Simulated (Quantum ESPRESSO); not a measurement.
# Monolayer ZrBr: surface electronic structure, part 8 of 10

Wanted: the bands by layer, the work function or ionisation potential, and valence spectra of monolayer ZrBr.

Quantum ESPRESSO 7.5; DFT, PBEsol, plane waves, ultrasoft GBRV pseudopotentials, scalar-relativistic (the session's first sound run).

So far, work function, upper face (eV): step 5 (planar potential and vacuum level) 3.56; step 9 (with spin–orbit coupling: planar potential) 3.55.

## 11. Before relaxation: self-consistent run

This step: DFT, PBEsol, plane waves, ultrasoft GBRV pseudopotentials, scalar-relativistic (Quantum ESPRESSO 7.5).

The unrelaxed cell shows how much of the result comes from relaxation.

The input, scf.in:

```
&control
  calculation = 'scf'
  prefix = 'pes'
  outdir = './tmp'
  pseudo_dir = './pp'
  tprnfor = .true.
/
&system
  ibrav = 0
  nat = 4
  ntyp = 2
  ecutwfc = 40.0
  ecutrho = 200.0
  occupations = 'smearing'
  nbnd = 27
  smearing = 'fd'
  degauss = 0.00367
/
&electrons
  conv_thr = 4e-09
  mixing_beta = 0.3
  electron_maxstep = 120
  mixing_mode = 'local-TF'
/
ATOMIC_SPECIES
Br 79.9040 br_pbesol_v1.4.uspp.F.UPF
Zr 91.2240 zr_pbesol_v1.uspp.F.UPF
CELL_PARAMETERS angstrom
 3.531209002 -0.000000000 0.000000000
 1.753472493 3.065089106 0.000000000
 0.000000000 0.000000000 21.101229978
ATOMIC_POSITIONS crystal
Br 0.780086543 0.780086543 0.644570482
Zr 0.445987280 0.445987280 0.555279488
Zr 0.111575186 0.111575186 0.444720512
Br 0.777475923 0.777475923 0.355429518
K_POINTS automatic
12 12 1 0 0 0
```

Started as:

```console
> OMP_NUM_THREADS=1 mpirun -n 8 pw.x -nk 8 -in scf.in > scf.out
```

What it wrote:

```text
[banner, memory and clock lines left out]
Program PWSCF v.7.5 starts

          URL

     G-vector sticks info

     bravais-lattice index     =            0
     lattice parameter (alat)  =       6.6730  a.u.
     unit-cell volume          =    1541.2422 (a.u.)^3
     number of atoms/cell      =            4
     number of atomic types    =            2
     number of electrons       =        38.00
     number of Kohn-Sham states=           27
     kinetic-energy cutoff     =      40.0000  Ry
     charge density cutoff     =     200.0000  Ry
     scf convergence threshold =      4.0E-09
     mixing beta               =       0.3000
     number of iterations used =            8  local-TF  mixing
     Exchange-correlation= SLA  PW   PSX  PSC
                           (   1   4  10   8   0   0   0)

     celldm(1)=   6.673018  celldm(2)=   0.000000  celldm(3)=   0.000000
     celldm(4)=   0.000000  celldm(5)=   0.000000  celldm(6)=   0.000000

     crystal axes: (cart. coord. in units of alat)
               a(1) = (   1.000000  -0.000000   0.000000 )
               a(2) = (   0.496564   0.868000   0.000000 )
               a(3) = (   0.000000   0.000000   5.975639 )

     reciprocal axes: (cart. coord. in units 2 pi/alat)
               b(1) = (  1.000000 -0.572079  0.000000 )
               b(2) = (  0.000000  1.152074 -0.000000 )
               b(3) = ( -0.000000  0.000000  0.167346 )

     PseudoPot. # 1 for Br read from file:
     ./pp/br_pbesol_v1.4.uspp.F.UPF
     Pseudo is Ultrasoft + core correction, Zval =  7.0
     Generated by new atomic code, or converted to UPF format
     Using radial grid of  879 points,  6 beta functions with:
                l(1) =   0
                l(2) =   0
                l(3) =   1
                l(4) =   1
                l(5) =   2
                l(6) =   2
     Q(r) pseudized with  8 coefficients,  rinner =    1.200   1.200   1.200
                                                       1.200   1.200

     PseudoPot. # 2 for Zr read from file:
     ./pp/zr_pbesol_v1.uspp.F.UPF
     Pseudo is Ultrasoft + core correction, Zval = 12.0
     Generated by new atomic code, or converted to UPF format
     Using radial grid of  887 points,  6 beta functions with:
                l(1) =   0
                l(2) =   0
                l(3) =   1
                l(4) =   1
                l(5) =   2
                l(6) =   2
     Q(r) pseudized with  6 coefficients,  rinner =    1.200   1.200   1.200
                                                       1.200   1.200

     atomic species   valence    mass     pseudopotential
     Br                7.00    79.90400     Br( 1.00)
     Zr               12.00    91.22400     Zr( 1.00)

     No symmetry found

   Cartesian axes

     site n.     atom                  positions (alat units)
         1        Br     tau(   1) = (   1.1674497   0.6771151   3.8517205  )
         2        Zr     tau(   2) = (   0.6674487   0.3871169   3.3181497  )
         3        Zr     tau(   3) = (   0.1669794   0.0968473   2.6574892  )
         4        Br     tau(   4) = (   1.1635427   0.6748490   2.1239185  )

     number of k points=    74  Fermi-Dirac smearing, width (Ry)=  0.0037
                       cart. coord. in units 2pi/alat
        k(    1) = (   0.0000000   0.0000000   0.0000000), wk =   0.0138889
        k(    2) = (   0.0000000   0.0960062   0.0000000), wk =   0.0277778
        k(    3) = (   0.0000000   0.1920123   0.0000000), wk =   0.0277778
        k(    4) = (   0.0000000   0.2880185   0.0000000), wk =   0.0277778
        k(    5) = (   0.0000000   0.3840246   0.0000000), wk =   0.0277778
        k(    6) = (   0.0000000   0.4800308   0.0000000), wk =   0.0277778
        k(    7) = (   0.0000000  -0.5760369   0.0000000), wk =   0.0138889
        k(    8) = (   0.0833333  -0.0476732   0.0000000), wk =   0.0277778
        k(    9) = (   0.0833333   0.0483329   0.0000000), wk =   0.0277778
        k(   10) = (   0.0833333   0.1443391   0.0000000), wk =   0.0277778
        k(   11) = (   0.0833333   0.2403452   0.0000000), wk =   0.0277778
        k(   12) = (   0.0833333   0.3363514   0.0000000), wk =   0.0277778
        k(   13) = (   0.0833333   0.4323575   0.0000000), wk =   0.0277778
        k(   14) = (   0.0833333  -0.6237102   0.0000000), wk =   0.0277778
        k(   15) = (   0.0833333  -0.5277040   0.0000000), wk =   0.0277778
        k(   16) = (   0.0833333  -0.4316978   0.0000000), wk =   0.0277778
[...]
k(   67) = (   0.4166667  -0.3343723   0.0000000), wk =   0.0277778
        k(   68) = (  -0.5000000   0.2860394   0.0000000), wk =   0.0138889
        k(   69) = (  -0.5000000   0.3820456   0.0000000), wk =   0.0277778
        k(   70) = (  -0.5000000   0.4780517   0.0000000), wk =   0.0277778
        k(   71) = (  -0.5000000   0.5740579   0.0000000), wk =   0.0277778
        k(   72) = (  -0.5000000   0.6700640   0.0000000), wk =   0.0277778
        k(   73) = (  -0.5000000   0.7660702   0.0000000), wk =   0.0277778
        k(   74) = (  -0.5000000  -0.2899975   0.0000000), wk =   0.0138889

     Dense  grid:    73305 G-vectors     FFT dimensions: (  32,  32, 180)

     Smooth grid:    52843 G-vectors     FFT dimensions: (  27,  27, 162)

     Initial potential from superposition of free atoms

     starting charge      37.9960, renormalised to      38.0000

     negative rho (up, down):  1.244E-01 0.000E+00
     Starting wfcs are   34 randomized atomic wfcs

     per-process dynamical memory:    77.1 Mb

     Self-consistent Calculation

     iteration #  1     ecut=    40.00 Ry     beta= 0.30
     Davidson diagonalization with overlap
     ethr =  1.00E-02,  avg # of iterations =  2.0

     Threshold (ethr) on eigenvalues was too large:
     Diagonalizing with lowered threshold

     Davidson diagonalization with overlap
     ethr =  9.77E-04,  avg # of iterations =  2.0

     negative rho (up, down):  1.244E-01 0.000E+00

     total energy              =    -279.64648807 Ry
     estimated scf accuracy    <       0.44884774 Ry

     iteration #  2     ecut=    40.00 Ry     beta= 0.30
     Davidson diagonalization with overlap
     ethr =  1.18E-03,  avg # of iterations =  1.1

     negative rho (up, down):  1.268E-01 0.000E+00

     total energy              =    -279.52652581 Ry
     estimated scf accuracy    <       0.35212293 Ry

     iteration #  3     ecut=    40.00 Ry     beta= 0.30
     Davidson diagonalization with overlap
     ethr =  9.27E-04,  avg # of iterations =  2.0

     negative rho (up, down):  1.270E-01 0.000E+00

[...]
-14.7496 -14.7269  -3.8650  -3.4884  -1.4663  -1.4364  -1.2082  -1.1009
     0.1792   0.7266   2.3765   2.6273   3.1433   3.2528   3.2866   4.0183
     4.2169   5.1964   5.5298

          k = 0.0000 0.1920 0.0000 (  6607 PWs)   bands (ev):

   -47.0746 -46.9889 -25.4046 -25.1116 -24.9930 -24.9207 -24.8834 -24.8498
   -14.6427 -14.6290  -3.6180  -3.3429  -2.2419  -2.1075  -1.3405  -1.2390
     0.3038   0.7882   1.9805   2.7344   3.1003   3.3690   3.5454   3.9479
     4.4828   5.3056   5.7233

          k = 0.0000 0.2880 0.0000 (  6574 PWs)   bands (ev):

   -47.0610 -46.9886 -25.3772 -25.2018 -25.0193 -24.9801 -24.8843 -24.8590
   -14.4941 -14.4865  -3.3124  -3.1765  -3.0567  -2.8705  -1.5153  -1.4278
     0.3786   0.8335   1.6280   2.9361   2.9526   3.6654   3.9581   4.0409
     4.8396   5.7877   5.8680

          k = 0.0000 0.3840 0.0000 (  6570 PWs)   bands (ev):

   -47.0459 -46.9899 -25.3612 -25.2825 -25.0445 -25.0184 -24.9021 -24.8691
   -14.3422 -14.3323  -3.7521  -3.6352  -3.0306  -2.9437  -1.6886  -1.6065
     0.3989   0.8711   1.4662   2.7516   3.1245   4.2109   4.4851   4.5189
     5.2509   5.9898   6.1764

          k = 0.0000 0.4800 0.0000 (  6578 PWs)   bands (ev):

   -47.0327 -46.9928 -25.3624 -25.3389 -25.0625 -25.0170 -24.9328 -24.8768
[...]
5.5922   6.0696   6.0748

          k = 0.0000-0.5760 0.0000 (  6598 PWs)   bands (ev):

[...]
5.6219   5.9931   6.1264

          k = 0.0833-0.0477 0.0000 (  6611 PWs)   bands (ev):

[...]
4.2169   5.1964   5.5302

          k = 0.0833 0.0483 0.0000 (  6615 PWs)   bands (ev):

[...]
4.1837   5.1951   5.5339

          k = 0.0833 0.1443 0.0000 (  6599 PWs)   bands (ev):

[...]
4.3495   5.3397   5.5075

          k = 0.0833 0.2403 0.0000 (  6594 PWs)   bands (ev):

[...]
4.6687   5.5436   5.7997

          k = 0.0833 0.3364 0.0000 (  6567 PWs)   bands (ev):

[...]
5.1646   5.7297   6.1919

          k = 0.0833 0.4324 0.0000 (  6584 PWs)   bands (ev):

[...]
5.6698   5.9373   6.2777

          k = 0.0833-0.6237 0.0000 (  6593 PWs)   bands (ev):

[...]
5.7337   6.0382   6.3046

          k = 0.0833-0.5277 0.0000 (  6588 PWs)   bands (ev):

[...]
5.7295   6.0337   6.3018

          k = 0.0833-0.4317 0.0000 (  6585 PWs)   bands (ev):

[...]
5.6516   5.9348   6.2894

          k = 0.0833-0.3357 0.0000 (  6575 PWs)   bands (ev):

[...]
k = 0.0833-0.2397 0.0000 (  6584 PWs)   bands (ev):

[...]
k = 0.0833-0.1437 0.0000 (  6597 PWs)   bands (ev):

[...]
k = 0.1667-0.0953 0.0000 (  6607 PWs)   bands (ev):

[...]
k = 0.1667 0.0007 0.0000 (  6599 PWs)   bands (ev):

[...]
k = 0.1667 0.0967 0.0000 (  6589 PWs)   bands (ev):

[...]
k = 0.1667 0.1927 0.0000 (  6584 PWs)   bands (ev):

[...]
k = 0.1667 0.2887 0.0000 (  6583 PWs)   bands (ev):

[...]
k = 0.1667 0.3847 0.0000 (  6569 PWs)   bands (ev):

[...]
k = 0.1667-0.6714 0.0000 (  6576 PWs)   bands (ev):

[...]
k = 0.1667-0.5754 0.0000 (  6598 PWs)   bands (ev):

[...]
k = 0.1667-0.4794 0.0000 (  6579 PWs)   bands (ev):

[...]
k = 0.1667-0.3834 0.0000 (  6569 PWs)   bands (ev):

[...]
k = 0.1667-0.2874 0.0000 (  6583 PWs)   bands (ev):

[...]
k = 0.1667-0.1914 0.0000 (  6584 PWs)   bands (ev):

[...]
k = 0.2500-0.1430 0.0000 (  6574 PWs)   bands (ev):

[...]
k = 0.2500 0.3370 0.0000 (  6570 PWs)   bands (ev):

[...]
k = 0.3333 0.0013 0.0000 (  6583 PWs)   bands (ev):

[...]
k = 0.3333 0.0973 0.0000 (  6571 PWs)   bands (ev):

[...]
k = 0.3333 0.1933 0.0000 (  6568 PWs)   bands (ev):

[...]
k = 0.3333 0.2893 0.0000 (  6579 PWs)   bands (ev):

[...]
k = 0.4167-0.1424 0.0000 (  6584 PWs)   bands (ev):

[...]
k = 0.4167-0.0464 0.0000 (  6569 PWs)   bands (ev):

[...]
k = 0.4167 0.0497 0.0000 (  6570 PWs)   bands (ev):

[...]
k = 0.4167 0.1457 0.0000 (  6579 PWs)   bands (ev):

[...]
k = 0.4167 0.2417 0.0000 (  6576 PWs)   bands (ev):

[...]
k = 0.4167-0.8144 0.0000 (  6585 PWs)   bands (ev):

[...]
k = 0.4167-0.7184 0.0000 (  6580 PWs)   bands (ev):

[...]
k = 0.4167-0.6224 0.0000 (  6580 PWs)   bands (ev):

[...]
k = 0.4167-0.5264 0.0000 (  6586 PWs)   bands (ev):

[...]
k = 0.4167-0.4304 0.0000 (  6598 PWs)   bands (ev):

[...]
k = 0.4167-0.3344 0.0000 (  6588 PWs)   bands (ev):

[...]
5.7295   6.0338   6.3019

          k =-0.5000 0.2860 0.0000 (  6598 PWs)   bands (ev):

[...]
5.6219   5.9931   6.1264

          k =-0.5000 0.3820 0.0000 (  6593 PWs)   bands (ev):

[...]
5.7337   6.0382   6.3046

          k =-0.5000 0.4781 0.0000 (  6576 PWs)   bands (ev):

[...]
5.7800   6.0504   6.7934

          k =-0.5000 0.5741 0.0000 (  6571 PWs)   bands (ev):

[...]
5.7965   6.0329   6.9864

          k =-0.5000 0.6701 0.0000 (  6573 PWs)   bands (ev):

[...]
-14.1720 -14.1684  -4.0066  -3.9673  -2.7924  -2.7758  -2.4719  -2.4077
     0.5266   1.1546   1.3644   3.2023   3.2199   4.2012   4.5276   5.6542
     5.7731   6.0493   6.7928

          k =-0.5000 0.7661 0.0000 (  6585 PWs)   bands (ev):

   -47.0266 -46.9941 -25.3583 -25.3463 -25.1011 -25.0010 -24.9411 -24.8938
   -14.1704 -14.1648  -4.2403  -4.2093  -2.8164  -2.7807  -2.0609  -2.0212
     0.3580   1.1864   1.3652   2.7619   3.2025   4.8538   5.2023   5.6700
     5.7252   6.0349   6.3051

          k =-0.5000-0.2900 0.0000 (  6614 PWs)   bands (ev):

   -47.0265 -46.9941 -25.3646 -25.3592 -25.0753 -24.9999 -24.9581 -24.8841
   -14.1697 -14.1633  -4.3191  -4.3178  -2.8265  -2.7873  -1.9021  -1.8111
     0.2840   1.2701   1.2847   2.5674   3.2250   5.5017   5.5379   5.5408
     5.6225   5.9918   6.1232

     the Fermi energy is     2.4822 ev

!    total energy              =    -279.59003394 Ry
     estimated scf accuracy    <          3.0E-09 Ry
     smearing contrib. (-TS)   =      -0.00045846 Ry
     internal energy E=F+TS    =    -279.58957548 Ry

     The total energy is F=E-TS. E is the sum of the following terms:
     one-electron contribution =   -1361.47358685 Ry
     hartree contribution      =     683.52354387 Ry
     xc contribution           =     -74.64255923 Ry
     ewald contribution        =     473.00302673 Ry

     convergence has been achieved in  17 iterations

     negative rho (up, down):  1.273E-01 0.000E+00

     Forces acting on atoms (cartesian axes, Ry/au):

     atom    1 type  1   force =    -0.00011478   -0.00006674   -0.01047741
     atom    2 type  2   force =    -0.00003662   -0.00002000    0.00428089
     atom    3 type  2   force =     0.00004041    0.00002242   -0.00428414
     atom    4 type  1   force =     0.00011100    0.00006431    0.01048066

     Total force =     0.016011     Total SCF correction =     0.000147

     XML data file, charge density, pseudopotentials, collected wavefunctions

                                        0.00s GPU  (    1007 calls)
```

Elapsed: 2.5 min, on 8 MPI ranks of Arm Neoverse N1, shared host.

This step gave:

```
free energy  : -3804.0162 eV
Fermi energy : 2.482 eV
```

## 12. Before relaxation: planar potential

pp.x writes the bare plus Hartree potential and average.x takes its planar mean, whose flat part in the vacuum is the vacuum level.

The input, pp.in:

```
&inputpp
  prefix = 'pes'
  outdir = './tmp'
  filplot = 'v.dat'
  plot_num = 11
/
```

The input, average.in:

```
1
v.dat
1.0
400
3
3.779
```

Started as:

```console
> OMP_NUM_THREADS=1 pp.x -in pp.in > pp.out
> OMP_NUM_THREADS=1 average.x < average.in > average.out
```

What it wrote:

```text
[banner, memory and clock lines left out]
Program POST-PROC v.7.5 starts

          URL

     ./tmp/pes.save/

     IMPORTANT: XC functional enforced from input :
     Exchange-correlation= PBESOL
                           (   1   4  10   8   0   0   0)
     Any further DFT definition will be discarded
     Please, verify this is what you really want

     G-vector sticks info

     negative rho (up, down):  1.273E-01 0.000E+00

     Calling punch_plot, plot_num =  11
     Writing data to file  v.dat
     Message from routine chdens:
     namelist plot not found or invalid, exiting
```

The job ended after 2.9 s (1 MPI rank).

This step gave:

| Quantity | Value |
| --- | --- |
| work function, upper face | 3.602 eV |
| work function, lower face | 3.602 eV |

The planar mean, electrostatic potential oscillates, so the rows of the table below give means over windows of 1 Å about each position, cut where the curve ends. Its maxima inside the range that stand out by 2 % of the span (Å: eV): 7.5: 6.36, 8.3: -3.86, 10.6: -0.852, 12.8: -3.86, 13.6: 6.36. Its minima: 7.0: -2.96, 8.1: -5.00, 9.4: -22.2, 11.7: -22.2, 13.0: -5.00, 14.1: -2.96.

From the Fermi level. The planar mean, electrostatic potential by z; means over each step:

```csv
z (Å),"planar mean, electrostatic potential (eV)"
0,3.60
1,3.60
2,3.60
3,3.60
4,3.60
5,3.58
6,2.98
7,0.717
8,-1.34
9,-14.6
10,-9.00
11,-7.02
12,-16.2
13,-2.44
14,1.21
15,2.74
16,3.57
17,3.60
18,3.60
19,3.60
20,3.60
21,3.60
```

(Part 8 of 10 ends here.)

[Logs are printed without paths, hosts, clocks, repeated set-up lines and the standing remarks that a program may print on its own settings, such as how far it seeks lower states.]

[Hosts, paths, dates, database ids (printed as entryN), source tags and the programs' standing remarks are cut or masked in the printed files.]

[Maps of the electrostatic potential energy from the unnamed code leave out the sawtooth potential of an applied field or a dipole correction, so their vacuum need not be flat; work functions include it.]
